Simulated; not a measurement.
# The substitutional impurity Ru_Al in AlN (F-43m) at charge +2, part 2 of 2

One charge state (+2) of a substitutional impurity in AlN (F-43m), run in a cell of 54 host atoms with 1 Al taken out and 1 Ru put in.

Plane-wave PAW DFT, r2SCAN; relaxation and single points of a defect supercell at fixed charge in a uniform background.

So far: Set-up; Relaxation, r2SCAN.

### 3. Levels and charges at this geometry

Level of this step: plane-wave PAW DFT, r2SCAN; single point of a charged defect supercell on the structure relaxed with r2SCAN; PAW set soft_1.

Defect states can disperse in a cell of this size, so the energy is taken again at a 2×2×2 shifted mesh, on the relaxed structure. This run also reports how far each state near the gap is spread, and the spin density at the nuclei.

The sampling is now a 2×2×2 shifted mesh.

Contents of qp2_M1.point/input.yaml:

```yaml
crystal:
  checkpoint: "../qp2_M1.relax.run"
  host: checkpoint
total_charge: 2
basis:
  ecutwfc: 500
  xc_grid: 2
hamiltonian:
  xc: r2scan
  pseudopotentials: { kind: paw, paw: { folder: soft_1 } }
kpoints:
  mp_grid: { grid: [2, 2, 2], shift: [0.5, 0.5, 0.5] }
magnetization:
  spin_polarized: true
  initial_magnetization: 1
  spin_locking: { lock_magnetization: hard }
scf:
  occupations: { method: fermi_dirac, width: 0.01 }
  max_iter: 100
output:
  forces: true
  eigenvalues: true
  charged_corrections:
    epsilon: 4.64
    static_epsilon: 8.51
    defect_position: [0.333333, 0.666667, 0.666667]
  eigenstates: { localisation: true }
  populations: true
  efg: {}
  band_densities: [{ bands: [v1, v1] }, { bands: [c1, c1] }]
  write_density: true
  write_potential: true
  volumetric_format: npy
checkpoint:
  read: "../qp2_M1.relax.run"
  write: "../qp2_M1.point.run"
  compress: false
  write_wavefunctions: false
  write_every: 100000
```

Launch:

```bash
$ dft run input.yaml --threads 4 --pin off --max-ram 7536MiB --backend cpu --events-out ev --progress --plain --runs-dir out
```

Numbers of over 12 decimals in the logs are rounded to 6 here.

The log of the run:

```text
[...]
crystal.checkpoint: the structure is that of <dir>, a `relax` run, at its step 9: its result, under r2scan at a charge of 2 e; 54 atoms read, 1 with a starting moment; crystal.structure_sha256 for this input is
Ru: output.efg is read without spin–orbit coupling, which moves field gradients at and beside such atoms by some per cent and up to a factor of two; PAW files take it under magnetization.noncollinear and magnetization.spin_orbit
[...]
Crystal: 54 atoms, lattice volume = 563.102 Å³
Basis set: ecut = 500 eV, 14331 PW (Γ), exchange–correlation on 144×144×144 points (8 copies of the dense FFT grid, shifted against one another)
Bands: 168, of which v1, the nominal top of the filled ones, is band 114 counted from 1 (113 counted from 0)
Symmetry: 1 space group operations
[...]
k-points: 4 of 8 (time reversal used)
[...]
Stability of the state it starts from, as read at its close in the collinear treatment: not read, because the mixer in use, unlike msr1, does not test its closes by its own steps (another_mixer); its run was given moments
Starting moments: Σ|m| = 1 μB on 1 of 54 sites; this step starts from the density that it was given
[...]
SCF iter  10: F=-30429.553165 eV  HF=-30429.553165 eV  |F-HF|=9.90e-10  |Δ(HF+E_count)|=   8.69e-9  Δρ=1.58e-6 (↑1.56e-6 ↓1.58e-6)  dr2=3.07e-8  dr2_τ=3.12e-10  dr2_m=1.90e-10  M=1.000 μB ∫|m|=1.131 μB  ethr=4.41e-11  ⟨swp⟩=12.0  Hψ=7699  notcnv=0
SCF 1 converged in 10 iterations: F = -30429.553165 eV  dr2 = 3.07e-8
[...]
this state was not tested for a lower state beside it, because the mixer in use, unlike msr1, does not test its closes by its own steps (another_mixer; see scf.mixing.algorithm and scf.lower_state_search)
SCF converged after 10 iterations
Magnetization: 1.0000 μB (114.0000 up, 113.0000 down)
Absolute magnetization: 1.1343 μB (∫|ρ↑−ρ↓|, with the PAW one-centre terms)
[...]
Per-site moments (μB) at R_I (Å): [(-8.857901887482482e-7, 0.777396), (-0.000117627, 0.774657), (8.487984003447799e-6, 0.777097), [... 51 left out ...]
Free energy (F): -30429.553165 eV
[...]
Internal energy: -30429.553165 eV  (E = F + TS)
E sigma→0 (E₀):  -30429.553165 eV
Entropy (-TS):   -0.000000 eV (-0.000 meV/atom)
Fermi energy:    8.341757 (↑ 8.658889, ↓ 8.341757) eV
[...]
--- Forces (eV/Å), atoms counted from 1 ---
  atom   1  Al     0.04611268     0.03502529     0.04181090
  atom   2  N     -0.04897478    -0.04463265    -0.04470789
  [... 15 atoms left out ...]
  atom  18  N     -0.13208961    -0.01742476     0.06356661
  [... 4 atoms left out ...]
  atom  23  Al     0.01255239     0.02571110     0.01195294
  [... 6 atoms left out ...]
  atom  30  N      0.02243029    -0.19084187     0.02294241
  atom  31  Al     0.01708131     0.03533714     0.01543650
  [... 2 atoms left out ...]
  atom  34  N      0.06184078    -0.01810740    -0.13226112
  atom  35  Ru     0.03348112     0.11410752     0.03372341
  atom  36  N      0.00411337    -0.02846168     0.00366478
  [... 10 atoms left out ...]
  atom  47  Al     0.00755354     0.06491721    -0.03626022
  [... 3 atoms left out ...]
  atom  51  Al     0.01224809    -0.00535350     0.05126299
  [... 1 atom left out ...]
  atom  53  Al     0.01506234     0.03676768     0.01790220
  [... 1 atom left out ...]
  max |Σ_I F_I| component: 3.18e-2 eV/Å
--- PAW observables at the nuclei: V_zz in 10²¹ V/m², potentials from the cell's mean, atoms counted from 1 ---
  [... 34 lines on atoms farther from the defect left out ...]
  atom  18  N  V_zz =    +4.615978   η = 0.5100   by run symmetry: allowed
            electrostatic potential = -515.368618 V   contact ρ = 1412.907422 e/Å³   contact ρ_s (e/Å³): all electrons +0.041373, valence +0.108296
  [... 8 lines on atoms farther from the defect left out ...]
  atom  23  Al V_zz =    +2.412904   η = 0.1405   by run symmetry: allowed
[...]
atom  30  N  V_zz =    +4.508326   η = 0.4976   by run symmetry: allowed
[...]
atom  31  Al V_zz =    +1.908676   η = 0.1586   by run symmetry: allowed
[...]
atom  34  N  V_zz =    +4.617976   η = 0.5101   by run symmetry: allowed
[...]
atom  35  Ru V_zz =   +17.764366   η = 0.0108   by run symmetry: allowed
[...]
atom  36  N  V_zz =    +4.749699   η = 0.5041   by run symmetry: allowed
[...]
atom  47  Al V_zz =    +2.023147   η = 0.0893   by run symmetry: allowed
[...]
atom  51  Al V_zz =    +2.400654   η = 0.0577   by run symmetry: allowed
[...]
atom  53  Al V_zz =    +1.906303   η = 0.1594   by run symmetry: allowed
[...]
--- Charged-cell corrections in eV (Makov–Payne, q = +2.000 e, ε = 4.640 of the electrons, 8.510 with the ions) ---
[...]
E_corr1          = +2.170906  (monopole, q²α_M/2εL)
  F Makov-Payne    = n/a  (the rows are of the electrons' constant alone; dft place-levels tells what screens the charge)
[...]
--- Band table (eV; the first three rows and the last of 8) ---
[...]
[... further k-points left out ...]
--- Löwdin populations: 54 sites ---
  site symbol       q [e]    m [muB]
     0     Al      1.8638    -0.0002
     1      N      6.0338    -0.0001
  [... 15 atoms left out ...]
    17      N      5.7967     0.0578
  [... 4 atoms left out ...]
    22     Al      1.8773     0.0085
  [... 6 atoms left out ...]
    29      N      5.7932     0.0662
    30     Al      1.8824     0.0014
  [... 2 atoms left out ...]
    33      N      5.7968     0.0578
    34     Ru     14.7237     0.6556
    35      N      5.7990     0.0612
  [... 10 atoms left out ...]
    46     Al      1.8831     0.0013
  [... 3 atoms left out ...]
    50     Al      1.8779     0.0079
  [... 1 atom left out ...]
    52     Al      1.8824     0.0014
  [... 1 atom left out ...]
  spilling = 0.007361 (of n_electrons = 227.000000)
--- Band densities, each state counted as filled ---
  window                                       electrons  max residual (eV)  cut levels
  bands: [v1, v1]                    1.000000 + 1.000000             8.3e-5           0
  bands: [c1, c1]                    1.000000 + 1.000000             9.6e-5           0
```

Wall time 1.8 min (4 threads of Arm Neoverse V1, shared host); peak memory 3 GiB.

Under r2SCAN at a 2×2×2 shifted mesh the largest force component on this structure is 0.19 eV/Å, so it isn't at rest in these settings.

States next to the filling edge at the first k-point, on the run's own zero (eigenstates.tsv). The participation number counts the atoms that a state is spread over, of 54; bands count from 0.

```tsv
spin	band	energy (eV)	occupation	participation	largest share on	share
down	107	6.695	1.00	27.0	N44	0.07
down	108	6.772	1.00	27.9	N38	0.06
down	109	6.773	1.00	27.9	N38	0.07
down	110	7.023	1.00	23.4	N44	0.08
down	111	7.024	1.00	23.4	N40	0.08
down	112	8.113	1.00	3.6	Ru35	0.51
down	113	8.490	0.00	3.2	Ru35	0.53
down	114	9.787	0.00	4.4	Ru35	0.43
down	115	9.923	0.00	4.5	Ru35	0.42
down	116	10.016	0.00	4.4	Ru35	0.43
down	117	12.273	0.00	47.9	Ru35	0.04
up	108	6.760	1.00	27.0	N38	0.07
up	109	6.767	1.00	27.5	N38	0.07
up	110	7.017	1.00	22.8	N44	0.09
up	111	7.021	1.00	23.2	N2	0.08
up	112	7.394	1.00	6.4	Ru35	0.35
up	113	7.856	1.00	4.1	Ru35	0.47
up	114	9.598	0.00	4.4	Ru35	0.43
up	115	9.759	0.00	4.4	Ru35	0.42
up	116	9.797	0.00	4.5	Ru35	0.41
up	117	12.250	0.00	47.4	Ru35	0.04
up	118	12.355	0.00	48.3	N10	0.04
```

Under r2SCAN at the first k-point of a 2×2×2 shifted mesh, the highest filled state is spin down, spread over 4 of 54 atoms, and the lowest empty one, 0.38 eV above it, is spin down, spread over 3 of 54 atoms.

Valence electrons by atom (Löwdin), nearest atoms first, with the excess over far atoms of the same element, which can also hold differences between inequivalent host sites (the log counts sites from 0):

```tsv
atom	distance from the centre (Å)	electrons	excess
Ru35	0.03	14.724	-
N36	1.89	5.799	-0.231
N30	1.92	5.793	-0.237
N34	1.92	5.797	-0.233
N18	1.93	5.797	-0.233
Al53	3.13	1.882	0.018
Al23	3.13	1.877	0.012
Al31	3.13	1.882	0.018
```

The largest moments in the atoms' spheres: Ru35 0.48, N30 0.05, N36 0.05, N18 0.04, N34 0.04, N50 0.01 μB.

Isotropic hyperfine couplings from the contact spin densities (Fermi contact term with core polarisation, no dipolar part), the largest:

```tsv
atom	isotope	distance from the centre (Å)	contact spin density (e/Å³)	A (MHz)
Ru35	101Ru	0.03	-1.61	54.9
Al23	27Al	3.13	0.131	22.5
Al29	27Al	3.14	0.129	22.2
Al51	27Al	3.14	0.122	21.1
Al13	27Al	3.14	0.122	21.1
Al33	27Al	3.15	0.0162	2.8
Al17	27Al	3.16	0.0160	2.8
N30	14N	1.92	0.0489	2.3
N36	14N	1.89	0.0443	2.1
Al31	27Al	3.13	0.0118	2.0
```

Spin density in the ac plane at fractional y = 0.667, through the centre, with atoms of Al and Ru within 0.45 Å of it.

Ten even steps from '0' (-0.01 e/Å³) to '9' (0.34 e/Å³), each cell a mean:
```
00000000000000000000000000
00000000000000000000000000
00000000000000000000000000
00000000000000000000000000
00000000000110000000000000
00000022010010000000000000
00000025462000000000000000
00000004994000000000000000
00000016963000000000000000
00000002315200000000000000
00000000001100000000000000
00000000000000000000000000
00000000000000000000000000
00000000000000000000000000
00000000000000000000000000
00000000000000000000000000
00000000000000000000000000
00000000000000000000000000
00000000000000000000000000
00000000000000000000000000
00000000000000000000000000
00000000000000000000000000
00000000000000000000000000
00000000000000000000000000
```
Columns run along a (9.3 Å), rows up along c (9.3 Å). Atoms in or near the plane, at fractional coordinates: Al at (0.00, 0.01), Al at (0.00, 0.33), Al at (0.00, 0.66), Al at (0.33, 0.01), Al at (0.33, 0.33), Ru at (0.33, 0.67), Al at (0.67, 0.00), Al at (0.67, 0.33), Al at (0.67, 0.66).

Valence density in the ac plane at fractional y = 0.667, through the centre, with atoms of Al and Ru within 0.45 Å of it. It is the smooth field of the valence electrons, not physical close to the nuclei.

Ten steps, logarithmic in the rise over the least value, from '0' (0 e/Å³) to '9' (11 e/Å³), each cell a mean:
```
00111111000111110000111110
11110001111110001111100001
23221001233210001233210001
24432111234432001234421001
34543223334543211245543111
24554456644554311234554211
13344468975444320023444310
01223368997433220002333210
00111247998521110000111110
11110014787521001111110011
23321001355421001233210001
34432101234432101234431001
34554211234543211245543111
24554321134554211234554211
12444321023444320023444310
01233320001233210002333210
00111111000111110000111110
11110001111110001111110011
23321001233210001233210001
34432101234432101234431001
34554211234543211245543111
24554321134554311234554211
13444320013444320023444310
01233320001233210002233210
```
Columns run along a (9.3 Å), rows up along c (9.3 Å). Atoms in or near the plane, at fractional coordinates: Al at (0.00, 0.01), Al at (0.00, 0.33), Al at (0.00, 0.66), Al at (0.33, 0.01), Al at (0.33, 0.33), Ru at (0.33, 0.67), Al at (0.67, 0.00), Al at (0.67, 0.33), Al at (0.67, 0.66).

Electrostatic potential energy in the ac plane at fractional y = 0.667, through the centre, with atoms of Al and Ru within 0.45 Å of it. With pseudopotentials it is smooth inside the atoms' cores, unlike the true potential.

Ten even steps from '_' (-21 eV) to '@' (17 eV), each cell a mean:
```
%%**--**####**==**%%++==##%%##++++%%%%==++##%%**==++
------**##%%##**====--==**##%%##++====--==##%%##**==
**++**####%%%%####**++**##%%%%%%##**++++**##%%%%####
####**##############****##%%%%##%%%%##**##%%%%%%##%%
##**==++##**++++**##++--++####****####++==######**##
++**++==**++..__..--++----****==--==**++==++**++====
====******++________::++******--++**==++******====**
@@++++####**__________--####**--##@@%%==**####==++@@
@@**==**####--________..**####++==%%%%++==####**==**
====--**####**--______..++######++==++====######**==
++++++####%%####++--::==**##%%%%##**++++**####%%##**
####**##%%%%########****########%%####**####%%######
##**==++####****####**==**####****####++==######****
++**++==****======****====****======**++==++##++====
++==********==++**==++****##++--++**==++****##====**
@@++==####**==**@@%%==**####**--##@@%%==**####++==@@
@@##==**####++==%%@@++==##%%##++==%%@@++==####**==**
====--++##%%##++==++====**##%%##++==++====######**==
**++++**##%%####**++==**##%%%%%%##**++++**####%%####
####**##%%##########**####%%%%##%%%%##**############
##**==++####******##**==**####****####++==####******
==**++==****==--==++**====****==--==**++==++**==----
**==****##**==**##++==****##++==****==++******==++##
@@++==##%%##==**@@@@==++####**==%%@@##==**####++==@@
```
Columns run along a (9.3 Å; values clipped at the 3rd and 97th percentile), rows up along c (9.3 Å). Atoms in or near the plane, at fractional coordinates: Al at (0.00, 0.01), Al at (0.00, 0.33), Al at (0.00, 0.66), Al at (0.33, 0.01), Al at (0.33, 0.33), Ru at (0.33, 0.67), Al at (0.67, 0.00), Al at (0.67, 0.33), Al at (0.67, 0.66).

From the caveats of place-levels on the r2SCAN run of this state at a 2×2×2 shifted mesh, each cut to its opening words:

- charge +2 (1 μB): it parts from the run that its charge is read beside by 2 carriers, of which the mean alone is read, by its potential at epsilon 4.64, taken for that of held [...]
- charge +2 (1 μB): its alignment with the host at atomic sites is doubtful: the mean over the far sites moves by -0.1896 eV from their farther parts to their nearer, more than [...]
- charge +2 (1 μB): flagged: stability check not made

### 4. Outcome

```
charge                                                                 : +2
total moment                                                           : 1.00 μB, locked in the input
energy gained in the first finished relaxation of this state as set up : 2.27 eV, from the randomly displaced start
largest displacement from the ideal sites                              : 0.07 Å
neighbours of Ru35                                                     : N 1.91, N 1.91, N 1.91, N 1.92, Al 3.12, Al 3.13, Al 3.13, Al 3.14, Al 3.14, Al 3.14, Al 3.14, Al 3.15, Al 3.15, Al 3.15 Å
correction by place-levels, image charge and alignment (r2SCAN)        : 1.81 eV
move of Ru35 off its site                                              : 0.03 Å
highest filled state at the first k-point                              : spin down, spread over 4 of 54 atoms
lowest empty state at the first k-point                                : 0.38 eV above it, spin down, spread over 3 of 54 atoms
largest moment in an atom's sphere                                     : 0.48 μB on Ru35
```

In words: At charge +2 the cell relaxes by 2.27 eV from its start (a figure that depends in part on that start) in its first finished relaxation; after the last one (r2SCAN) atoms stand up to 0.07 Å from the ideal sites; at the first k-point the highest filled state is spread over 4 of 54 atoms and the lowest empty one lies 0.38 eV above it. place-levels (r2SCAN) holds charge +2 at 1 μB (lowest) and 3 μB (0.79 eV over the lowest), and puts (+2/+1) at 0.62 eV above the valence top, with a gap of 3.92 eV. The energy fell by 2.268 eV from the randomly displaced start; against the sites as typed, Al25 ends farthest off, by 0.07 Å, once the mean shift is taken out. Against a neutral run at the same places, place-levels reads the difference in charge as narrow (1.08 Å where it is widest against the cell, wide from 1.31 Å); the carrier so read can be that of either run. Limits: r2SCAN makes the gap too small and tends to spread out bound carriers; spin–orbit coupling, which can matter with heavy atoms, is left out; force components of up to 0.19 eV/Å remain in a run at the final settings.

[Logs are printed without paths, hosts, clocks, repeated set-up lines and the standing remarks that a program may print on its own settings, such as how far it seeks lower states.]

[Hosts, paths, dates, database ids (printed as entryN), source tags and the programs' standing remarks are cut or masked in the printed files.]

[A defect's name tells the site on which it was built; relaxed atoms can leave that site.]

[For some hosts the program warned that the k-mesh of the response run may be too coarse for force constants and the static dielectric constant; such warnings are not shown here.]
